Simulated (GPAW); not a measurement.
# Zr L₃ ELNES/XANES of ZrO2 (P4_2/nmc) from DFT, part 2 of 4

How does the Zr L₃ edge of ZrO2 (P4_2/nmc) move when the bonds are compressed or stretched?

GPAW 26.7.0; X-ray absorption from dipole matrix elements to empty bands, plane-wave PAW PBE.

So far. Step 2 (The field without a hole): The mesh shows a gap of 4.01 eV, so the hole is first treated in a charged cell, without the excited electron.

## 4. Spectrum with FCH, Zr atom 1

The holes are 5.1 Å apart. In GPAW the data set carries the hole's charge, so charge=0 means a charged cell and charge=-1 a neutral one. The excited electron is left out and a uniform background balances the charge. After the field has converged, empty bands are computed with the density fixed and the dipole matrix elements are summed.

The absorber has 4 O at 2.08 Å and 4 O at 2.37 Å (distorted cubic, site symmetry -4m2).

xas.py

```python
import numpy as np
from ase import Atoms
from ase.parallel import parprint, paropen
from gpaw import GPAW, PW, FermiDirac, Mixer, MixerDif, setup_paths
from gpaw.test import gen
setup_paths.insert(0, '.')
gen('Zr', name='fch2p', xcname='PBE', corehole=(2, 1, 1), write_xml=True)
from gpaw.mpi import world
world.barrier()

atoms = Atoms('Zr4O8',
    cell=[[-3.5961, 3.5961, 0],
     [-3.5961, -3.5961, 0],
     [3.5961, 0, 5.177]],
    scaled_positions=[[0.25, 0.75, 0.5],
     [0.75, 0.25, 0.5],
     [0, 0, 0],
     [0.5, 0.5, 0],
     [0.1485, 0.1485, 0.797],
     [0.6485, 0.6485, 0.797],
     [0.8985, 0.8985, 0.297],
     [0.3985, 0.3985, 0.297],
     [0.6015, 0.1015, 0.703],
     [0.1015, 0.6015, 0.703],
     [0.3515, 0.8515, 0.203],
     [0.8515, 0.3515, 0.203]],
    pbc=True)
atoms.calc = calc = GPAW(legacy_gpaw=True, mode=PW(500, force_complex_dtype=True), xc='PBE', setups={0: 'fch2p'},
    kpts={'size': (4, 4, 4), 'gamma': True}, occupations=FermiDirac(0.02),
    charge=0, mixer=Mixer(0.1, 5, 50), maxiter=150,
    convergence={'density': 0.0001, 'eigenstates': 1e-6}, txt='scf.txt')
energy = atoms.get_potential_energy() + calc.get_reference_energy()
ef = calc.get_fermi_level()
out = dict(energy=energy, fermi=ef, forces=atoms.get_forces().tolist())
parprint(f'all-electron energy {energy:.4f} eV, Fermi level {ef:.4f} eV')
ev = np.array([[calc.get_eigenvalues(k, s) for k in range(len(calc.get_ibz_k_points()))] for s in range(calc.get_number_of_spins())])
out['homo'], out['lumo'], out['counts'] = ev[ev < ef].max(), ev[ev > ef].min(), sorted(set((ev < ef).sum((0, 2)).tolist()))
out['filled'] = (ev[:, 0] < ef).sum(1).tolist()

from ase.units import Ha
from gpaw.xas import dipole_matrix_elements
nb = int(calc.get_number_of_electrons() / 2) + 103
top, nb = nb, nb + 8 + nb // 12
nscf = calc.fixed_density(kpts={'size': (5, 5, 5), 'gamma': True}, nbands=nb,
    convergence={'bands': top, 'eigenstates': 5e-3}, maxiter=60, txt='nscf.txt')
cell = atoms.cell.array
ops = [cell.T @ U.T @ np.linalg.inv(cell.T) for U in nscf.wfs.kd.symmetry.op_scc]
filled = [48]  # bands filled in the ground state, by spin
E = np.arange(-6, 34, 0.1)
fwhm = np.interp(E, [4, 25], [1.57, 3.5])
Y, X, zero, highest = 0, 0, 1e9, 1e9
for spin in range(nscf.get_number_of_spins()):
    wfs = nscf.wfs
    mine = wfs.bd.get_slice()  # this rank's bands
    A = dipole_matrix_elements(wfs.setups[0])
    eps = np.zeros((wfs.kd.nibzkpts, nb))
    d = np.zeros((3, A.shape[1], wfs.kd.nibzkpts, nb), complex)
    for kpt in wfs.kpt_u:
        if kpt.s == spin and 0 in kpt.P_ani:
            eps[kpt.k, mine] = kpt.eps_n * Ha
            d[:, :, kpt.k, mine] = (kpt.weight * wfs.nspins / 2) ** 0.5 * np.inner(A, kpt.P_ani[0])
    world.sum(eps)
    world.sum(d)
    T = np.einsum('amkn,bmkn->abkn', d, d.conj()).real
    T = sum(np.einsum('ai,ijkn,bj->abkn', R, T, R) for R in ops) / len(ops)
    empty = np.ones_like(eps, bool) & (np.arange(nb) >= filled[spin])
    zero, highest = min(zero, eps[empty].min()), min(highest, eps[:, top - 1].min())
    lines = [(eps, T, empty)] if spin == 0 else lines + [(eps, T, empty)]
for eps, T, empty in lines:
    f = np.einsum('aakn->akn', T).reshape(3, -1)
    x = eps.ravel() - zero
    w = np.interp(x, E, fwhm) / 2.35482
    g = np.exp(-0.5 * ((E[:, None] - x) / w) ** 2) / (w * (2 * np.pi) ** 0.5)
    Y = Y + (f * empty.ravel()) @ g.T
    X = X + (f * ~empty.ravel()) @ g.T
out.update(E=E.round(2).tolist(), xas=Y.tolist(), xes=X.tolist(), zero=zero, valid=highest - zero, nk=len(eps), nb=nb)
for i in range(0, len(E), 10):
    parprint(f'{E[i]:7.2f}', *(f'{v:10.3e}' for v in Y[:, i]))
import json
with paropen('out.json', 'w') as f:
    json.dump(out, f)
```

The run is started by

```console
$ OMP_NUM_THREADS=1 mpirun -n 4 gpaw python xas.py
```

Numbers of over 12 decimals in the logs are rounded to 6 here.

The log of the run:

```text
Input parameters:
  convergence: {density: 0.0001,
                eigenstates: 1e-06}
  kpts: {gamma: True,
         size: (4, 4, 4)}
  maxiter: 150
  mixer: {backend: pulay,
          beta: 0.1,
          method: separate,
          nmaxold: 5,
          weight: 50}
  mode: {ecut: 500.0,
         force_complex_dtype: True,
         name: pw}
  occupations: {fixmagmom: False,
                name: fermi-dirac,
                width: 0.02}
  setups: {0: fch2p}
  xc: PBE

Initialize ...

[... PAW data sets ...]

Reference energy: -405648.949407  # eV

Spin-paired calculation

[... convergence settings ...]
Symmetries present (total): 4
  [... symmetry matrices ...]

64 k-points: 4 x 4 x 4 Monkhorst-Pack grid + [1/8,1/8,1/8]
14 k-points in the irreducible part of the Brillouin zone
       k-points in crystal coordinates                weights
   0:     0.00000000    0.00000000    0.00000000          1/64
   1:     0.00000000    0.00000000    0.25000000          2/64
   2:     0.00000000    0.00000000    0.50000000          1/64
   3:     0.25000000    0.00000000    0.00000000          8/64
   4:     0.25000000    0.00000000    0.50000000          8/64
   5:     0.25000000    0.25000000   -0.25000000          4/64
   6:     0.25000000    0.25000000    0.25000000          4/64
   7:     0.25000000    0.25000000    0.50000000          8/64
   8:     0.50000000    0.00000000    0.25000000          4/64
   9:     0.50000000    0.00000000    0.50000000          4/64
          ...
  13:     0.50000000    0.50000000    0.50000000          2/64

Wave functions: Plane wave expansion
  Cutoff energy: 500.000 eV
  Number of coefficients (min, max): 3368, 3427
  Pulay-stress correction: 0.000000 eV/Ang^3 (de/decut=0.000000)
  Using FFTW library
  Wavefunction extrapolation:
    Improved wavefunction reuse through dual PAW basis

Occupation numbers: Fermi-Dirac:
  width: 0.0200  # eV

Eigensolver
   Davidson(niter=2)

Densities:
  Coarse grid: 35*35*35 grid
  Fine grid: 70*70*70 grid
  Total Charge: 1.000000

Density mixing:
  Method: separate
  Backend: pulay
  Linear mixing parameter: 0.1
  old densities: 5
  Width of damping distribution: 1.1
  Damping of long wavelength oscillations: 50

[... Hamiltonian set-up ...]
Number of atoms: 12
Number of atomic orbitals: 84
Number of bands in calculation: 62
Number of valence electrons: 96
Bands to converge: occupied

... initialized

Initializing position-dependent things.

Density initialized from atomic densities
Creating initial wave functions:
  62 bands from LCAO basis set

                       O
                 O        O
                  Zr
                    O
        O     O Zr

           O Zr      Zr

Atomic positions and initial magnetic moments

Positions:
   0 Zr    -1.798050   -1.798050    2.588500    ( 0.0000,  0.0000,  0.0000)
   1 Zr    -1.798050    1.798050    2.588500    ( 0.0000,  0.0000,  0.0000)
   2 Zr     0.000000    0.000000    0.000000    ( 0.0000,  0.0000,  0.0000)
   3 Zr    -3.596100    0.000000    0.000000    ( 0.0000,  0.0000,  0.0000)
   4 O      1.798050    0.000000    4.126069    ( 0.0000,  0.0000,  0.0000)
   5 O     -1.798050   -0.000000    4.126069    ( 0.0000,  0.0000,  0.0000)
   6 O     -5.394150   -0.000000    1.537569    ( 0.0000,  0.0000,  0.0000)
   7 O     -1.798050    0.000000    1.537569    ( 0.0000,  0.0000,  0.0000)
   8 O     -0.000000    1.798050    3.639431    ( 0.0000,  0.0000,  0.0000)
   9 O     -0.000000   -1.798050    3.639431    ( 0.0000,  0.0000,  0.0000)
  10 O     -3.596100   -1.798050    1.050931    ( 0.0000,  0.0000,  0.0000)
  11 O     -3.596100    1.798050    1.050931    ( 0.0000,  0.0000,  0.0000)

Unit cell:
           periodic     x           y           z      points  spacing
  1. axis:    yes   -3.596100    3.596100    0.000000    35     0.1304
[...]
iter:  16  -127.413660c  -6.68c -4.21c

Converged after 16 iterations.

Dipole moment: (0.000000, -0.020377, -0.000000) |e|*Ang

Energy contributions relative to reference atoms: (reference = -405648.949407)

Kinetic:        +25.690553
Potential:      -64.826539
External:        +0.000000
XC:             -88.972360
Entropy (-ST):   -0.000000
Local:           +0.694685
SIC:             +0.000000
--------------------------
Free energy:   -127.413660
Extrapolated:  -127.413660

Showing only first 2 kpts
 Kpt  Band  Eigenvalues  Occupancy
  0    46      7.16485    2.00000
  0    47      7.25008    2.00000
  0    48      9.77189    0.00000
  0    49      9.99184    0.00000

  1    46      7.18753    2.00000
  1    47      7.18760    2.00000
  1    48      9.77141    0.00000
[...]
Fermi level: 7.96518

Gap: 2.345 eV
Transition (v -> c):
  (s=0, k=0, n=47, [0.00, 0.00, 0.00]) -> (s=0, k=13, n=48, [0.50, 0.50, 0.50])
Direct/indirect transitions are different
Direct gap: 2.454 eV
Transition at: (s=0, k=13, n=47, [0.50, 0.50, 0.50])

Forces in eV/Ang:
  0 Zr    0.00000    0.00000    0.00000
  1 Zr    0.00000    0.00000    0.00000
  2 Zr    0.00000    0.00000    0.00000
  3 Zr    0.00000    0.00000    0.00000
  4 O     0.00000    0.39589   -0.42404
  5 O    -0.00000   -0.39589   -0.42404
  6 O     0.00000    1.76696    0.99556
  7 O    -0.00000   -1.76696    0.99556
  8 O     1.76696   -0.00000   -0.99556
  9 O    -1.76696    0.00000   -0.99556
 10 O     0.39589   -0.00000    0.42404
 11 O    -0.39589    0.00000    0.42404
Scalar-relativistic atomic PBE calculation for Zr (Zirconium, Z=40)
Core hole in 2p state (2p occupation: 5.0)
750 radial gridpoints.
|------------------------------------------------|
|------------------------------------------------|
[... the atom generator's iteration count ...]

Energy contributions:
-------------------------
Kinetic:    +3613.302408
XC:          -109.827760
Potential:  -7018.231933
-------------------------
Total:      -3514.757286

state      eigenvalue         ekin         rmax
-----------------------------------------------
1s^2.0 :  -660.291809   831.940979        0.024
2s^2.0 :   -94.128116   169.777823        0.136
2p^5.0 :   -84.736872   163.903555        0.109
3s^2.0 :   -16.209396    44.781389        0.402
3p^6.0 :   -13.040828    41.600446        0.394
3d^10.0:    -7.804118    37.133232        0.335
4s^2.0 :    -2.561852     9.890057        1.043
4p^6.0 :    -1.711222     8.064984        1.126
4d^2.0 :    -0.520393     4.289153        1.409
5s^2.0 :    -0.422467     1.550465        2.810
5p^0.0 :    -0.268081     1.039057        3.382
-----------------------------------------------
(units: Bohr and Hartree)

Generating PAW setup
Kinetic energy of the core from tauc = 3596.650025
Cutoffs:
rc(s)=2.500
rc(p)=2.520
rc(d)=2.350
rc(vbar)=2.400
rc(comp)=2.370
rc(nct)=2.520

Kinetic energy of the core states: 3533.453156
Charge: 1.0
Core electrons: 27.0
Valence electrons: 12.0
Pseudo-core charge: 0.000500
Shape function alpha=1.780
Pseudo-electron charge 6.333095
state    eigenvalue         norm
--------------------------------
4s(2) :    -2.561852     0.462666
5s(2) :    -0.422467     0.974861
4p(6) :    -1.711222     0.348965
5p(0) :    -0.268081     0.964401
4d(2) :    -0.520393     0.681877
*d    :     0.479607
--------------------------------

Diagonalizing with gridspacing h=0.050

state   all-electron     PAW
-------------------------------
4s:      -2.561852    -2.562342
4p:      -1.711222    -1.711912
4d:      -0.520393    -0.521026
*f:                   -0.034604
-------------------------------
<dir> UserWarning: Initial realspace grid (27,27,35) inconsistent with symmetries.
  warnings.warn(
<dir> UserWarning: Using symmetrized grid: (35,35,35).

  warnings.warn('Using symmetrized grid: ({},{},{}).\n'.format(*N_c))
<dir> UserWarning: Initial realspace grid (27,27,35) inconsistent with symmetries.
  warnings.warn(
<dir> UserWarning: Initial realspace grid (27,27,35) inconsistent with symmetries.
  warnings.warn(
<dir> UserWarning: Initial realspace grid (27,27,35) inconsistent with symmetries.
  warnings.warn(
<dir> UserWarning: Using symmetrized grid: (35,35,35).

  warnings.warn('Using symmetrized grid: ({},{},{}).\n'.format(*N_c))
<dir> UserWarning: Using symmetrized grid: (35,35,35).

  warnings.warn('Using symmetrized grid: ({},{},{}).\n'.format(*N_c))
<dir> UserWarning: Using symmetrized grid: (35,35,35).

  warnings.warn('Using symmetrized grid: ({},{},{}).\n'.format(*N_c))
all-electron energy -405776.3631 eV, Fermi level 7.9652 eV
[...]
31.00  1.073e-05  1.073e-05  1.011e-05
  32.00  1.022e-05  1.022e-05  9.863e-06
  33.00  9.636e-06  9.636e-06  9.612e-06
```

Elapsed: 2 min, on 4 MPI ranks of Arm Neoverse V2, shared host; peak memory 0.43 GiB; 8 min of CPU time.

The Zr L₃ spectrum, Zr atom 1, full core hole (charged cell) (energy from the lowest empty level; intensity scaled to a mean of 1 over the first 20 eV; polarised curves are means over the symmetry-equivalent atoms):

| E (eV) | isotropic | ε ⊥ c | ε ∥ c |
| --- | --- | --- | --- |
| -2.0 | 0.01 | 0.01 | 0.02 |
| -1.4 | 0.19 | 0.17 | 0.21 |
| -0.8 | 1.13 | 1.09 | 1.20 |
| -0.2 | 3.17 | 3.15 | 3.22 |
| 0.4 | 4.30 | 4.33 | 4.23 |
| 1.0 | 3.67 | 3.61 | 3.80 |
| 1.6 | 3.92 | 3.64 | 4.47 |
| 2.2 | 4.62 | 4.45 | 4.95 |
| 2.8 | 4.12 | 4.32 | 3.72 |
| 3.4 | 2.76 | 3.05 | 2.20 |
| 4.0 | 1.31 | 1.44 | 1.05 |
| 4.6 | 0.60 | 0.64 | 0.53 |
| 5.2 | 0.52 | 0.53 | 0.49 |
| 5.8 | 0.48 | 0.48 | 0.48 |
| 6.4 | 0.35 | 0.35 | 0.36 |
| 7.0 | 0.23 | 0.22 | 0.23 |
| 7.6 | 0.15 | 0.15 | 0.16 |
| 8.2 | 0.13 | 0.13 | 0.13 |
| 8.8 | 0.14 | 0.14 | 0.15 |
| 9.4 | 0.16 | 0.16 | 0.16 |
| 10.0 | 0.17 | 0.17 | 0.18 |
| 10.6 | 0.18 | 0.17 | 0.19 |
| 11.2 | 0.18 | 0.17 | 0.21 |
| 11.8 | 0.19 | 0.18 | 0.22 |
| 12.4 | 0.20 | 0.18 | 0.23 |
| 13.0 | 0.20 | 0.18 | 0.22 |
| 13.6 | 0.21 | 0.20 | 0.22 |
| 14.2 | 0.23 | 0.23 | 0.24 |
| 14.8 | 0.27 | 0.27 | 0.27 |
| 15.4 | 0.32 | 0.33 | 0.31 |
| 16.0 | 0.39 | 0.40 | 0.37 |
| 16.6 | 0.47 | 0.48 | 0.44 |
| 17.2 | 0.53 | 0.54 | 0.50 |
| 17.8 | 0.55 | 0.56 | 0.53 |
| 18.4 | 0.54 | 0.55 | 0.53 |
| 19.0 | 0.50 | 0.51 | 0.49 |
| 19.6 | 0.46 | 0.46 | 0.46 |
| 20.2 | 0.43 | 0.42 | 0.44 |
| 20.8 | 0.41 | 0.40 | 0.43 |
| 21.4 | 0.40 | 0.38 | 0.43 |
| 22.0 | 0.39 | 0.38 | 0.43 |
| 22.6 | 0.39 | 0.38 | 0.42 |
| 23.2 | 0.38 | 0.37 | 0.40 |
| 23.8 | 0.38 | 0.37 | 0.39 |
| 24.4 | 0.37 | 0.36 | 0.39 |
| 25.0 | 0.36 | 0.35 | 0.39 |
| 25.6 | 0.36 | 0.34 | 0.39 |
| 26.2 | 0.35 | 0.33 | 0.39 |
| 26.8 | 0.36 | 0.34 | 0.40 |
| 27.4 | 0.38 | 0.36 | 0.41 |
| 28.0 | 0.40 | 0.39 | 0.43 |
| 28.6 | 0.44 | 0.43 | 0.46 |
| 29.2 | 0.48 | 0.48 | 0.48 |
| 29.8 | 0.51 | 0.52 | 0.50 |
| 30.4 | 0.53 | 0.54 | 0.51 |
| 31.0 | 0.53 | 0.54 | 0.51 |
| 31.6 | 0.52 | 0.53 | 0.50 |

Main maxima below 30 eV (height): 0.4 eV (4.30), 2.2 eV (4.62) and 17.8 eV (0.55). At an L edge the dipole rule selects empty d (and weakly s) states on the absorber, and the strong line at the onset measures the empty part of its d band.

The energy difference (zero at 2243 eV) isn't read as a photon energy: for so heavy an absorber the terms left out (core spin–orbit splitting, the hole's spin, the functional's error) amount to tens of eV or more.

## 5. Supercell without a hole, the energy reference

The cell changes for the next run, so it gets a reference energy of its own.

The cell differs from the one that the last finished run ended in (a 5.086 → 4.982 Å, b 5.086 → 4.982 Å, c 6.303 → 6.175 Å).

scf.py

```python
import numpy as np
from ase import Atoms
from ase.parallel import parprint, paropen
from gpaw import GPAW, PW, FermiDirac, Mixer, MixerDif, setup_paths
from gpaw.test import gen
setup_paths.insert(0, '.')
gen('Zr', name='nch2p', xcname='PBE', corehole=(2, 1, 0), write_xml=True)
from gpaw.mpi import world
world.barrier()

atoms = Atoms('Zr4O8',
    cell=[[-3.52268961, 3.52268961, 0],
     [-3.52268961, -3.52268961, 0],
     [3.52268961, 0, 5.07131728]],
    scaled_positions=[[0.25, 0.75, 0.5],
     [0.75, 0.25, 0.5],
     [0, 0, 0],
     [0.5, 0.5, 0],
     [0.1485, 0.1485, 0.797],
     [0.6485, 0.6485, 0.797],
     [0.8985, 0.8985, 0.297],
     [0.3985, 0.3985, 0.297],
     [0.6015, 0.1015, 0.703],
     [0.1015, 0.6015, 0.703],
     [0.3515, 0.8515, 0.203],
     [0.8515, 0.3515, 0.203]],
    pbc=True)
atoms.calc = calc = GPAW(legacy_gpaw=True, mode=PW(500, force_complex_dtype=True), xc='PBE', setups={0: 'nch2p'},
    kpts={'size': (4, 4, 4), 'gamma': True}, occupations=FermiDirac(0.02),
    charge=0, mixer=Mixer(0.1, 5, 50), maxiter=150,
    convergence={'density': 0.0001, 'eigenstates': 1e-6}, txt='scf.txt')
energy = atoms.get_potential_energy() + calc.get_reference_energy()
ef = calc.get_fermi_level()
out = dict(energy=energy, fermi=ef, forces=atoms.get_forces().tolist())
parprint(f'all-electron energy {energy:.4f} eV, Fermi level {ef:.4f} eV')
ev = np.array([[calc.get_eigenvalues(k, s) for k in range(len(calc.get_ibz_k_points()))] for s in range(calc.get_number_of_spins())])
out['homo'], out['lumo'], out['counts'] = ev[ev < ef].max(), ev[ev > ef].min(), sorted(set((ev < ef).sum((0, 2)).tolist()))
out['filled'] = (ev[:, 0] < ef).sum(1).tolist()
import json
with paropen('out.json', 'w') as f:
    json.dump(out, f)
```

The run is started by

```console
$ OMP_NUM_THREADS=1 mpirun -n 4 gpaw python scf.py
```

The log of the run:

```text
Input parameters:
  convergence: {density: 0.0001,
                eigenstates: 1e-06}
  kpts: {gamma: True,
         size: (4, 4, 4)}
  maxiter: 150
  mixer: {backend: pulay,
          beta: 0.1,
          method: separate,
          nmaxold: 5,
          weight: 50}
  mode: {ecut: 500.0,
         force_complex_dtype: True,
         name: pw}
  occupations: {fixmagmom: False,
                name: fermi-dirac,
[...]
warnings.warn(
<dir> UserWarning: Using symmetrized grid: (32,32,32).

  warnings.warn('Using symmetrized grid: ({},{},{}).\n'.format(*N_c))
<dir> UserWarning: Using symmetrized grid: (32,32,32).

  warnings.warn('Using symmetrized grid: ({},{},{}).\n'.format(*N_c))
<dir> UserWarning: Using symmetrized grid: (32,32,32).

  warnings.warn('Using symmetrized grid: ({},{},{}).\n'.format(*N_c))
all-electron energy -408009.4658 eV, Fermi level 9.0662 eV
[key lines of the parts left out:]
Converged after 22 iterations.
Dipole moment: (0.000000, 0.000001, 0.000000) |e|*Ang
Free energy:   -108.361424
Fermi level: 9.06624
```

The job ended after 35 s (4 MPI ranks; peak memory 0.29 GiB).

Reference energy: -408009.466 eV with the cores included.

## 6. Spectrum with FCH, Zr atom 1

Shorter bonds are expected to push antibonding states and scattering resonances up, and longer ones down; the cell is scaled to test that.

Changed against the first core-hole run: volume scale from 1 to 0.94.

xas.py, as its differences from that of step 4:

```diff
@@ -11,5 +11,5 @@
 atoms = Atoms('Zr4O8',
-    cell=[[-3.5961, 3.5961, 0],
-     [-3.5961, -3.5961, 0],
-     [3.5961, 0, 5.177]],
+    cell=[[-3.52268961, 3.52268961, 0],
+     [-3.52268961, -3.52268961, 0],
+     [3.52268961, 0, 5.07131728]],
     scaled_positions=[[0.25, 0.75, 0.5],
@@ -41,3 +41,3 @@
 from gpaw.xas import dipole_matrix_elements
-nb = int(calc.get_number_of_electrons() / 2) + 103
+nb = int(calc.get_number_of_electrons() / 2) + 98
 top, nb = nb, nb + 8 + nb // 12
```

The run is started by

```console
$ OMP_NUM_THREADS=1 mpirun -n 4 gpaw python xas.py
```

The log of the run:

```text
Input parameters:
  convergence: {density: 0.0001,
                eigenstates: 1e-06}
  kpts: {gamma: True,
         size: (4, 4, 4)}
  maxiter: 150
  mixer: {backend: pulay,
          beta: 0.1,
          method: separate,
          nmaxold: 5,
          weight: 50}
  mode: {ecut: 500.0,
         force_complex_dtype: True,
         name: pw}
  occupations: {fixmagmom: False,
                name: fermi-dirac,
[...]
warnings.warn(
<dir> UserWarning: Using symmetrized grid: (32,32,32).

  warnings.warn('Using symmetrized grid: ({},{},{}).\n'.format(*N_c))
<dir> UserWarning: Using symmetrized grid: (32,32,32).

  warnings.warn('Using symmetrized grid: ({},{},{}).\n'.format(*N_c))
all-electron energy -405777.0128 eV, Fermi level 8.7146 eV
[...]
32.00  1.053e-05  1.053e-05  9.916e-06
  33.00  9.997e-06  9.997e-06  9.651e-06
[key lines of the parts left out:]
Converged after 17 iterations.
Dipole moment: (-0.000000, -0.049775, -0.000000) |e|*Ang
Free energy:   -128.063390
Fermi level: 8.71461
```

It took 76 s on 4 MPI ranks; peak memory 0.4 GiB.

| E (eV) | first run | this run |
| --- | --- | --- |
| -2.0 | 0.01 | 0.01 |
| -1.0 | 0.67 | 0.61 |
| 0.0 | 3.79 | 3.61 |
| 1.0 | 3.67 | 3.32 |
| 2.0 | 4.48 | 3.76 |
| 3.0 | 3.73 | 4.04 |
| 4.0 | 1.31 | 2.03 |
| 5.0 | 0.52 | 0.54 |
| 6.0 | 0.44 | 0.51 |
| 7.0 | 0.23 | 0.33 |
| 8.0 | 0.13 | 0.19 |
| 9.0 | 0.15 | 0.16 |
| 10.0 | 0.17 | 0.17 |
| 11.0 | 0.18 | 0.16 |
| 12.0 | 0.19 | 0.17 |
| 13.0 | 0.20 | 0.19 |
| 14.0 | 0.22 | 0.22 |
| 15.0 | 0.28 | 0.26 |
| 16.0 | 0.39 | 0.34 |
| 17.0 | 0.51 | 0.46 |
| 18.0 | 0.55 | 0.55 |
| 19.0 | 0.50 | 0.54 |
| 20.0 | 0.44 | 0.47 |
| 21.0 | 0.40 | 0.42 |
| 22.0 | 0.39 | 0.39 |
| 23.0 | 0.39 | 0.39 |
| 24.0 | 0.38 | 0.38 |
| 25.0 | 0.36 | 0.37 |
| 26.0 | 0.35 | 0.35 |
| 27.0 | 0.36 | 0.34 |
| 28.0 | 0.40 | 0.35 |
| 29.0 | 0.47 | 0.39 |
| 30.0 | 0.52 | 0.45 |
| 31.0 | 0.53 | 0.50 |
| 32.0 | 0.51 | 0.51 |

Against the first run the r.m.s. difference is 14 %. The highest intensity below 24 eV goes from 2.2 eV (4.62) to 2.6 eV (4.23).

The photon energy of the zero moves by -0.23 eV.

[end of part 2 of 4]

[Banner, clock and machine lines of the logs are left out without a mark of their own.]

[Logs are printed without paths, hosts, clocks, repeated set-up lines and the standing remarks that a program may print on its own settings, such as how far it seeks lower states.]

[Hosts, paths, dates, database ids (printed as entryN), source tags and the programs' standing remarks are cut or masked in the printed files.]

[Lists of maxima count a maximum above −3 eV only where it reaches 4 % of the highest in the window and stands out from its surroundings by 2 % of it (1.5 % where it reaches 55 %); shoulders and weaker maxima are passed over, and of the rest the first, up to two pre-edge ones and the few strongest are named.]
